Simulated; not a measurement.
## hypothetical RbCrBr3: parallel and opposed starts

A self-consistent run ends on one state, which hangs on the start. Several orders of hypothetical RbCrBr3 are therefore started and their energies compared.

Method: r²SCAN with U = 1.4 eV on Cr d; plane-wave spin-polarised DFT, collinear, default PAW files, relaxation of atoms and cell.

### 1. The structure

The structure is tetragonal, space group P4/mmm (No. 123). The conventional cell has a = 4.565 Å, b = 4.565 Å, c = 5.130 Å, α = 90.00°, β = 90.00°, γ = 90.00°. Rb has 12 Br at 3.23 to 3.43 Å nearest. Nearest to Cr lie 6 Br at 2.28 to 2.57 Å. Nearest to Br lie 2 Cr at 2.57 Å and 4 Rb at 3.23 Å. Br has 2 Cr at 2.28 Å and 4 Rb at 3.43 Å nearest. invented: KCrF3 (P4/mmm) with Br for F, Rb for K. Farther neighbours and most contacts between anions are not listed.

### 2. A first, coarse relaxation

Cell and atoms are relaxed together, until forces and stress fall under their thresholds.

Input file input.yaml:

```yaml
crystal:
  lattice:
    - [4.565044, 0.0, 0.0]
    - [0.0, 4.565044, 0.0]
    - [0.0, 0.0, 5.130462]
  atoms:
    - { symbol: Rb, position: [0.5, 0.5, 0.5] }
    - { symbol: Cr, position: [0.0, 0.0, 0.0], spin: 3.0 }
    - { symbol: Br, position: [0.0, 0.0, 0.5] }
    - { symbol: Br, position: [0.0, 0.5, 0.0] }
    - { symbol: Br, position: [0.5, 0.0, 0.0] }
magnetization:
  spin_polarized: true
kpoints:
  mp_grid: { grid: [4, 4, 4] }
hamiltonian:
  xc: r2scan
  hubbard: { sites: [{ species: Cr, l: d, u_eff: 1.4 }] }
scf:
  occupations: { method: fermi_dirac, width: 0.02 }
  lower_state_search: "off"
relax:
  adjacent_minimum: "off"
  f_tol: 0.05
  max_steps: 40
  cell: { stress_tol: 0.5 }
```

The run is started by

```console
dft run input.yaml --threads 2 --pin off --max-ram 5120MiB --backend cpu --events-out ev --progress --plain --runs-dir out
```

Numbers of over 12 decimals in the logs are rounded to 6 here.

Output:

```text
Rb: projections on atomic orbitals take those of the free atom [Ar 3d10] 4s2 4p6 5s1, of charge +0.00 (hamiltonian.pseudopotentials.projection_atoms); the dataset's partial waves leave at most 2.5e-6 of an orbital's norm unspanned inside its sphere
Cr: projections on atomic orbitals take those of the free atom [Ne] 3s2 3p6 3d5 4s1, of charge +0.00 (hamiltonian.pseudopotentials.projection_atoms); the dataset's partial waves leave at most 7.0e-7 of an orbital's norm unspanned inside its sphere
Br: projections on atomic orbitals take those of the free atom [Ar 3d10] 4s2 4p5, of charge +0.00 (hamiltonian.pseudopotentials.projection_atoms); the dataset's partial waves leave at most 2.8e-6 of an orbital's norm unspanned inside its sphere
Engine: dft, aarch64-unknown-linux-gnu
Pseudopotentials: kind: paw
Pseudopotential: Rb, paw, valence charge 9, recommended cutoff 500 eV (meta_gga), Rb.paw
Pseudopotential: Cr, paw, valence charge 14, recommended cutoff 500 eV (meta_gga), Cr.paw
Pseudopotential: Br, paw, valence charge 7, recommended cutoff 500 eV (meta_gga), Br.paw
Functional definition: r2SCAN
  parameter k0 = 0.174
  parameter k1 = 0.065
  parameter a1 = 4.9479
  exchange = r2scan_x(k0 = k0, k1 = k1, a1 = a1)
  correlation = r2scan_c
Crystal: 5 atoms, lattice volume = 106.917 Å³
Basis set: ecut = 500 eV, 2743 PW (Γ), exchange–correlation on 144×144×160 points (64 copies of the dense FFT grid, shifted against one another)
Bands: 29, of which v1, the nominal top of the filled ones, is band 22 counted from 1 (21 counted from 0)
Symmetry: 16 space group operations
Space group: P4/mmm (ITA 123), of the structure as read, at distance tolerance 4.7e-5 Å
Magnetic group: BNS 123.339 (UNI 999), of the structure as read, at distance tolerance 4.7e-5 Å
k-points: 18 of 64
Non-local potential: Rb, projectors of the file, l = 0: 3, l = 1: 2, l = 2: 2
Non-local potential: Cr, projectors of the file, l = 0: 3, l = 1: 2, l = 2: 3, l = 3: 1
Non-local potential: Br, projectors of the file, l = 0: 2, l = 1: 2, l = 2: 2
PAW form: soft (Blöchl's): semilocal exchange-correlation on the pseudo side does not see the compensation charge
PAW frozen core: Rb, regenerated for the run's functional (the file was generated under x = pbe(κ = 0.804, μ = 0.219515), c = pbe(β = 0.066725))
PAW frozen core: Cr, regenerated for the run's functional (the file was generated under x = pbe(κ = 0.804, μ = 0.219515), c = pbe(β = 0.066725))
PAW frozen core: Br, regenerated for the run's functional (the file was generated under x = pbe(κ = 0.804, μ = 0.219515), c = pbe(β = 0.066725))
PAW one-centre angular grid: Rb, 302 points (default); XC on 160 Gauss nodes
PAW one-centre angular grid: Cr, 590 points (default); XC on 160 Gauss nodes
PAW one-centre angular grid: Br, 302 points (default); XC on 160 Gauss nodes
Initial density: superposition of atomic densities (chi_scale 0.1, normalization cell, long waves kept (reshape's long-wave potential 0.00 eV rms))
Starting moments: Σ|m| = 3 μB on 1 of 5 sites
Initial wavefunctions: pseudopotential atomic-orbital guess
Functional: x = r2scan, c = r2scan; τ floored in thin density (d = 2e-4 eV/Å³)
SCF iter   1: F=-15041.912165 eV  HF=-15043.243267 eV  |F-HF|=1.33e0  |Δ(HF+E_count)|=         —  Δρ=5.66e-2 (↑5.66e-2 ↓2.78e-2)  dr2=2.42e0  dr2_τ=6.01e-2  dr2_m=1.52e0  M=4.000 μB ∫|m|=4.109 μB  β_m=0.30  ethr=3.10e-3  ⟨swp⟩=8.6  Hψ=5455  notcnv=0
preconditioner: auto → Resta (q_TF=auto, 2.353 Å⁻¹)  ε∞=4.1  [insulator: Δε(μ)=0.253 eV  Ē_g=11.902 eV  σ=0.020 eV  W_gap=0.88  n_scr=26 (ndim 8)  ℏωp=20.9 eV  f_vac=0.000  D(μ)=0.69/eV (n_scr^D=0)  ε∞_Penn≈4.1]
spin=Collinear: Resta preconditioning applied to the charge; magnetization (m = ρ↑ − ρ↓) channel mixes plain (no charge-response kernel on spin).
[...]
relax step   4: F+E_penalty+E_count = -15045.77001153 eV  Δ(F+E_penalty+E_count) = -1.629e-1 eV  max|allowed force component| = 1.132e-29 eV/Å  Δτ_max = 0.0000 Å  P = +1.059 GPa  Ω = 144.925 Å³  energy of the carried Pulay correction = -1.060e-2 eV  (8 SCF iters, dr2 threshold 5.00e-7 eV, accepted)
[...]
relax step   6: F+E_penalty+E_count = -15045.80975785 eV  Δ(F+E_penalty+E_count) = -1.108e-2 eV  max|allowed force component| = 4.181e-30 eV/Å  Δτ_max = 0.0000 Å  P = -0.007 GPa  Ω = 148.809 Å³  stress off target by 7.69e-2 GPa  SCF on the basis re-selected at this cell (its energy is not comparable with the rows above)  (7 SCF iters)
basis re-selected at this cell: Δ(F+E_penalty+E_count) = -1.108e-2 eV, ΔP = +0.003 GPa vs the last step (what re-selecting the basis moved, of the pressure what is left beyond the Pulay correction that the steps carried, after the strain that the cell walked since its last selection, with what the two solves' SCF thresholds leave and, on support functions, any second-order correction that the steps lacked; it is no measure of the basis error at this ecutwfc). The dense FFT grid was sized anew with the basis: this SCF ran on 40×40×40 points, the steps before it on 36×36×40, so part of this shift can come from that change (see relax.cell in the input reference). [rest of the remark cut]
SCF converged after 7 iterations
Stability not checked: this state was not tested for a lower state beside it, because the mixer in use, unlike msr1, does not test its closes by its own steps (another_mixer; see scf.mixing.algorithm and scf.lower_state_search)
Magnetization: 4.0000 μB (24.0000 up, 20.0000 down)
Absolute magnetization: 4.3450 μB (∫|ρ↑−ρ↓|, with the PAW one-centre terms)
Spin contamination: 0.0838 ħ² per cell (⟨S²⟩ above its minimum at these occupations)
Per-site moments (μB) at R_I (Å): [(0.00185579, 1.535496), (3.711003, 1.085760), (-0.027155, 1.107497), (-0.040562, 1.085760), (-0.040562, 1.085760)]
Free energy (F): -15045.809758 eV
Harris-Foulkes:  -15045.809758 eV  (|F-HF|=1.47e-8)
Internal energy: -15045.808574 eV  (E = F + TS)
E sigma→0 (E₀):  -15045.809166 eV
Entropy (-TS):   -0.001184 eV (-0.237 meV/atom)
Fermi energy:    4.985250 eV
--- Per-component energies (eV) ---
  E_band       = -475.244007
  E_kinetic    = 938.153494
  E_local      = -3635.105026  (includes V_loc(G=0)·N_el)
  E_nonlocal   = 469.488877
  E_hartree    = 1367.700944
  E_xc         = -1013.601666
  E_vxc        = -692.750960  (∫ρ·V_xc dr)
  E_hubbard    = 0.519496  (on-site DFT+U / exact-exchange correction)
  E_vhub       = -2.222772  (the Hubbard potential's part of the band-sum identity)
  E_paw        = -10654.790747  (= ΣΔE_a)
  E_vpaw       = -326.274740  (= ΣTr[D̂ρ^β])
  E_aug_tail   = 0.000233  (compensation charges beyond the density's cutoff)
  E_vtau       = 38.064159  (kinetic-family band-sum trace: ∫τ·v_τ [+ j·A + Jᵃ·Aᵃ] dr)
  E_ewald      = -2517.280343
  E_core_change = -0.893836  (= ΣΔE_core)
  E_smearing   = -0.001184  (= −TS)
  E_closure    = 0.000000  (closes the sum)
  Σ components = -15045.809758   (vs F -15045.809758, Δ=0.00e0)
--- Forces (eV/Å), atoms counted from 1 ---
  atom   1  Rb     0.00000000     0.00000000     0.00000000
  atom   2  Cr    -0.00000000    -0.00000000     0.00000000
  atom   3  Br     0.00000000    -0.00000000     0.00000000
  atom   4  Br     0.00000000    -0.00000000     0.00000000
  atom   5  Br    -0.00000000     0.00000000     0.00000000
  max |Σ_I F_I| component: 2.76e-30 eV/Å
--- Stress (GPa, compression-positive) ---
       -0.048491       0.000000       0.000000
        0.000000      -0.048491       0.000000
        0.000000       0.000000       0.076943
  P = ⅓ Tr σ = -0.0067 GPa (-0.067 kbar)
Occupation matrices written to <dir>
--- Relaxed structure (5 steps of the walk, 5 accepted, 1 SCFs on fresh bases) ---
  F+E_penalty+E_count = -15045.80975785 eV   max|allowed force component| = 4.181e-30 eV/Å   (the final SCF, on the basis selected at the relaxed cell)
  cell:  # Å, volume = 148.8086 Å³
    - [5.264289, 0, 0.0]
    - [0, 5.264289, 0.0]
    - [0.0, 0.0, 5.369684]
  atoms:
    - { symbol: Rb, position: [0.500000, 0.500000, 0.500000] }
    - { symbol: Cr, position: [0, 0, 0.0] }
    - { symbol: Br, position: [0, 0, 0.500000] }
    - { symbol: Br, position: [0, 0.500000, 0.0] }
    - { symbol: Br, position: [0.500000, 0, 0.0] }
```

Wall time 64 s (2 threads of Arm Neoverse V2, shared host); peak memory 0.86 GiB.

Relaxation path:

```
step  energy less that of the first step (eV)  largest force component (eV/Å)  pressure (GPa)  volume (Å³)
   1                                   0.0000                          0.0000           24.56       106.92
   2                                  -1.6220                          0.0000           11.63       120.84
   3                                  -2.3646                          0.0000            4.00       135.72
   4                                  -2.5275                          0.0000            1.06       144.93
   5                                  -2.5562                          0.0000           -0.01       148.81
  6*                                  -2.5673                          0.0000           -0.01       148.81
```

Relaxation steps marked * repeat the geometry before them on a plane-wave basis chosen anew for their cell, so energy and pressure can jump there.

Forces are held to the 16 operations that the run works with; a distortion that breaks them can't arise in this run.

```
     cell as run  before  after   change
           a (Å)   4.565  5.264  +15.3 %
           b (Å)   4.565  5.264  +15.3 %
           c (Å)   5.130  5.370   +4.7 %
volume (Å³/atom)   21.38  29.76  +39.2 %
```

Final coordinates:

```cif
data_structure
_symmetry_space_group_name_H-M 'P 1'
_symmetry_Int_Tables_number 1
_cell_length_a 5.2643
_cell_length_b 5.2643
_cell_length_c 5.3697
_cell_angle_alpha 90.000
_cell_angle_beta 90.000
_cell_angle_gamma 90.000
_cell_volume 148.81
loop_
_atom_site_label
_atom_site_type_symbol
_atom_site_fract_x
_atom_site_fract_y
_atom_site_fract_z
_atom_site_occupancy
Rb1 Rb 0.50000 0.50000 0.50000 1
Cr2 Cr 0.00000 0.00000 0.00000 1
Br3 Br 0.00000 0.00000 0.50000 1
Br4 Br 0.00000 0.50000 0.00000 1
Br5 Br 0.50000 0.00000 0.00000 1
```

The relaxation ends with a pressure of -0.01 GPa.

### 3. Relaxing the structure

This relaxation starts from the cell in which the run before ended, with a plane-wave basis chosen for that cell.

input.yaml, the sections that differ from step 2:

```yaml
crystal:
  lattice:
    - [5.2642887, 0.0, 0.0]
    - [0.0, 5.2642887, 0.0]
    - [0.0, 0.0, 5.36968388]
  atoms:
    - { symbol: Rb, position: [0.5, 0.5, 0.5] }
    - { symbol: Cr, position: [0.0, 0.0, 0.0], spin: 3.0 }
    - { symbol: Br, position: [0.0, 0.0, 0.5] }
    - { symbol: Br, position: [0.0, 0.5, 0.0] }
    - { symbol: Br, position: [0.5, 0.0, 0.0] }
relax:
  adjacent_minimum: "off"
  f_tol: 0.01
  max_steps: 60
  cell: {}
# magnetization, kpoints, hamiltonian, scf: as in step 2
```

Output:

```text
[...]
Crystal: 5 atoms, lattice volume = 148.809 Å³
Basis set: ecut = 500 eV, 3807 PW (Γ), exchange–correlation on 160×160×160 points (64 copies of the dense FFT grid, shifted against one another)
Bands: 29, of which v1, the nominal top of the filled ones, is band 22 counted from 1 (21 counted from 0)
Symmetry: 16 space group operations
[...]
k-points: 18 of 64
[...]
Starting moments: Σ|m| = 3 μB on 1 of 5 sites
[...]
SCF iter   1: F=-15044.622678 eV  HF=-15045.698727 eV  |F-HF|=1.08e0  |Δ(HF+E_count)|=         —  Δρ=5.26e-2 (↑5.26e-2 ↓2.98e-2)  dr2=2.33e0  dr2_τ=7.15e-2  dr2_m=2.09e0  M=4.000 μB ∫|m|=4.310 μB  β_m=0.30  ethr=3.10e-3  ⟨swp⟩=9.4  Hψ=5379  notcnv=0
[...]
spin=Collinear: Kerker preconditioning applied to the charge; magnetization (m = ρ↑ − ρ↓) channel mixes plain (no charge-response kernel on spin).
SCF iter   2: F=-15045.402458 eV  HF=-15045.790922 eV  |F-HF|=3.88e-1  |Δ(HF+E_count)|=   9.22e-2  Δρ=3.09e-2 (↑3.09e-2 ↓2.36e-2)  dr2=1.03e0  dr2_τ=1.82e-2  dr2_m=8.98e-1  M=4.000 μB ∫|m|=4.272 μB  β_m=1.20  ethr=3.10e-3  ⟨swp⟩=2.9  Hψ=1730  notcnv=0  defer=84
[...]
SCF iter  14: F=-15045.809758 eV  HF=-15045.809758 eV  |F-HF|=4.35e-9  |Δ(HF+E_count)|=   7.16e-8  Δρ=1.19e-6 (↑1.19e-6 ↓7.24e-7)  dr2=3.89e-9  dr2_τ=1.01e-10  dr2_m=6.51e-10  M=4.000 μB ∫|m|=4.351 μB  ethr=1.86e-10  ⟨swp⟩=3.9  Hψ=3008  notcnv=0
SCF 1 converged in 14 iterations: F = -15045.809758 eV  dr2 = 3.89e-9
[...]
relax step   1: F+E_penalty+E_count = -15045.80975785 eV  Δ(F+E_penalty+E_count) = +0.000e0 eV  max|allowed force component| = 2.682e-30 eV/Å  Δτ_max = 0.0000 Å  P = -0.007 GPa  Ω = 148.809 Å³  (14 SCF iters, dr2 threshold 1.00e-7 eV, accepted)
[...]
relax step   2: F+E_penalty+E_count = -15045.80984474 eV  Δ(F+E_penalty+E_count) = -8.689e-5 eV  max|allowed force component| = 2.229e-30 eV/Å  Δτ_max = 0.0000 Å  P = +0.001 GPa  Ω = 148.781 Å³  energy of the carried Pulay correction = +5.320e-6 eV  (6 SCF iters, dr2 threshold 1.48e-8 eV, accepted)
[...]
relax step   4: F+E_penalty+E_count = -15045.80989676 eV  Δ(F+E_penalty+E_count) = -1.196e-5 eV  max|allowed force component| = 3.550e-31 eV/Å  Δτ_max = 0.0000 Å  P = -0.003 GPa  Ω = 148.821 Å³  stress off target by 3.66e-3 GPa  SCF on the basis re-selected at this cell (its energy is not comparable with the rows above)  (6 SCF iters)
[...]
SCF converged after 6 iterations
[...]
Magnetization: 4.0000 μB (24.0000 up, 20.0000 down)
Absolute magnetization: 4.3444 μB (∫|ρ↑−ρ↓|, with the PAW one-centre terms)
[...]
Per-site moments (μB) at R_I (Å): [(0.0018417, 1.533839), (3.709048, 1.084588), (-0.027349, 1.109985), (-0.040349, 1.084588), (-0.040349, 1.084588)]
Free energy (F): -15045.809897 eV
[...]
Internal energy: -15045.808770 eV  (E = F + TS)
E sigma→0 (E₀):  -15045.809333 eV
Entropy (-TS):   -0.001127 eV (-0.225 meV/atom)
Fermi energy:    4.977150 eV
[...]
--- Stress (GPa, compression-positive) ---
       -0.003660       0.000000       0.000000
        0.000000      -0.003660       0.000000
        0.000000       0.000000      -0.002641
  P = ⅓ Tr σ = -0.0033 GPa (-0.033 kbar)
Occupation matrices written to <dir>
--- Relaxed structure (3 steps of the walk, 3 accepted, 1 SCFs on fresh bases) ---
[...]
cell:  # Å, volume = 148.8213 Å³
    - [5.258608, 0, 0.0]
    - [0, 5.258608, 0.0]
    - [0.0, 0.0, 5.381747]
  atoms:
    - { symbol: Rb, position: [0.5, 0.5, 0.5] }
    - { symbol: Cr, position: [0, 0, 0.0] }
    - { symbol: Br, position: [0, 0, 0.5] }
    - { symbol: Br, position: [0, 0.5, 0.0] }
    - { symbol: Br, position: [0.5, 0, 0.0] }
```

Wall time 48 s (2 threads); peak memory 0.86 GiB.

Step by step:

```
step  energy less that of the first step (eV)  largest force component (eV/Å)  pressure (GPa)  volume (Å³)
   1                                   0.0000                          0.0000           -0.01       148.81
   2                                  -0.0001                          0.0000            0.00       148.78
   3                                  -0.0001                          0.0000            0.00       148.82
  4*                                  -0.0001                          0.0000            0.00       148.82
```

Relaxation steps marked * repeat the geometry before them on a plane-wave basis chosen anew for their cell, so energy and pressure can jump there.

The run keeps the 16 symmetry operations that it works with, so distortions that break them were not tested.

```
conventional cell, symmetrised  before  after  change
                         a (Å)   5.264  5.259  -0.1 %
                         b (Å)   5.264  5.259  -0.1 %
                         c (Å)   5.370  5.382  +0.2 %
              volume (Å³/atom)   29.76  29.76  +0.0 %
```

The relaxed structure:

```cif
data_structure
_symmetry_space_group_name_H-M 'P 1'
_symmetry_Int_Tables_number 1
_cell_length_a 5.2586
_cell_length_b 5.2586
_cell_length_c 5.3817
_cell_angle_alpha 90.000
_cell_angle_beta 90.000
_cell_angle_gamma 90.000
_cell_volume 148.82
loop_
_atom_site_label
_atom_site_type_symbol
_atom_site_fract_x
_atom_site_fract_y
_atom_site_fract_z
_atom_site_occupancy
Rb1 Rb 0.50000 0.50000 0.50000 1
Cr2 Cr 0.00000 0.00000 0.00000 1
Br3 Br 0.00000 0.00000 0.50000 1
Br4 Br 0.00000 0.50000 0.00000 1
Br5 Br 0.50000 0.00000 0.00000 1
```

The cell grew by 0.0 % in volume.

### 4. Order 1, typed as ferro +

The density is converged from the given moments; the state reached depends on that start.

All moments start parallel, the simplest order.

input.yaml, the sections that differ from step 3:

```yaml
crystal:
  lattice:
    - [5.25860831, 0.0, 0.0]
    - [0.0, 5.25860831, 0.0]
    - [0.0, 0.0, 5.38174749]
  atoms:
    - { symbol: Rb, position: [0.5, 0.5, 0.5] }
    - { symbol: Cr, position: [0.0, 0.0, 0.0], spin: 3.0 }
    - { symbol: Br, position: [0.0, 0.0, 0.5] }
    - { symbol: Br, position: [0.0, 0.5, 0.0] }
    - { symbol: Br, position: [0.5, 0.0, 0.0] }
scf:
  occupations: { method: fermi_dirac, width: 0.02 }
checkpoint:
  write: ground.run
  compress: false
  write_wavefunctions: false
  write_every: 100000
# magnetization, kpoints, hamiltonian: as in step 3
# relax: removed
```

Output:

```text
[...]
Crystal: 5 atoms, lattice volume = 148.821 Å³
Basis set: ecut = 500 eV, 3807 PW (Γ), exchange–correlation on 160×160×160 points (64 copies of the dense FFT grid, shifted against one another)
Bands: 29, of which v1, the nominal top of the filled ones, is band 22 counted from 1 (21 counted from 0)
Symmetry: 16 space group operations
[...]
k-points: 18 of 64
[...]
Starting moments: Σ|m| = 3 μB on 1 of 5 sites
[...]
SCF iter   1: F=—  HF=-15045.379503 eV  |F-HF|=—  |Δ(HF+E_count)|=         —  Δρ=3.97e-2 (↑3.97e-2 ↓1.92e-2)  dr2=2.56e0  dr2_τ=4.67e-2  dr2_m=8.62e-1  M=4.000 μB ∫|m|=4.300 μB  β_m=1.00  ethr=3.10e-3  ⟨swp⟩=9.6  Hψ=5268  notcnv=0
[...]
SCF iter   7: F=—  HF=-15045.787910 eV  |F-HF|=—  |Δ(HF+E_count)|=   2.17e-2  Δρ=2.71e-4 (↑2.71e-4 ↓1.61e-4)  dr2=1.24e-4  dr2_τ=5.99e-6  dr2_m=1.90e-5  M=4.000 μB ∫|m|=4.356 μB  β_m=1.20  ethr=1.30e-6  ⟨swp⟩=2.0  Hψ=1970  notcnv=0  defer=76
[...]
spin-set hold released at iteration 7 (site moments contracting): the magnetisation degrees of freedom join the quasi-Newton model from the next iteration; the mixer history was flushed
SCF iter   8: F=—  HF=-15045.798410 eV  |F-HF|=—  |Δ(HF+E_count)|=   1.05e-2  Δρ=2.66e-4 (↑2.66e-4 ↓1.47e-4)  dr2=1.08e-4  dr2_τ=2.40e-6  dr2_m=1.26e-5  M=4.000 μB ∫|m|=4.356 μB  β_m=1.20  ethr=2.83e-7  ⟨swp⟩=2.0  Hψ=1879  notcnv=0  defer=76  κ⁻¹=1.0e0(r=1)
[...]
SCF iter  14: F=-15045.809897 eV  HF=-15045.809897 eV  |F-HF|=9.67e-9  |Δ(HF+E_count)|=   1.96e-7  Δρ=2.97e-6 (↑2.93e-6 ↓2.97e-6)  dr2=6.02e-8  dr2_τ=1.40e-9  dr2_m=2.58e-10  M=4.000 μB ∫|m|=4.351 μB  ethr=2.27e-10  ⟨swp⟩=1.1  Hψ=2838  notcnv=0
SCF 1 converged in 14 iterations: F = -15045.809897 eV  dr2 = 6.02e-8
[...]
this state was not tested for a lower state beside it, because the mixer in use, unlike msr1, does not test its closes by its own steps (another_mixer; see scf.mixing.algorithm and scf.lower_state_search)
SCF converged after 14 iterations
Magnetization: 4.0000 μB (24.0000 up, 20.0000 down)
Absolute magnetization: 4.3444 μB (∫|ρ↑−ρ↓|, with the PAW one-centre terms)
[...]
Per-site moments (μB) at R_I (Å): [(0.00184176, 1.533839), (3.709047, 1.084588), (-0.027350, 1.109985), (-0.040349, 1.084588), (-0.040349, 1.084588)]
Free energy (F): -15045.809897 eV
[...]
Internal energy: -15045.808770 eV  (E = F + TS)
E sigma→0 (E₀):  -15045.809333 eV
Entropy (-TS):   -0.001127 eV (-0.225 meV/atom)
Fermi energy:    4.977124 eV
[...]
Occupation matrices written to <dir>
```

Wall time 14 s (2 threads); peak memory 0.77 GiB.

Site moment by atom:

```
atom  site moment (μB)
 Rb1              0.00
 Cr2              3.71
 Br3             -0.03
 Br4             -0.04
 Br5             -0.04
```

The run ends ferromagnetic, with moments up to 3.71 μB.

[end of part 1 of 2]

[Logs and program files are shortened in this print: banners, set-up blocks, solver, clock and traceback lines can be left out without a mark of their own.]

[Logs are printed without paths, hosts, clocks, repeated set-up lines and the standing remarks that a program may print on its own settings, such as how far it seeks lower states.]

[Hosts, paths, dates, database ids (printed as entryN), source tags and the programs' standing remarks are cut or masked in the printed files.]

[Where a cell is said to come from a database of computed structures, the database is the Materials Project.]
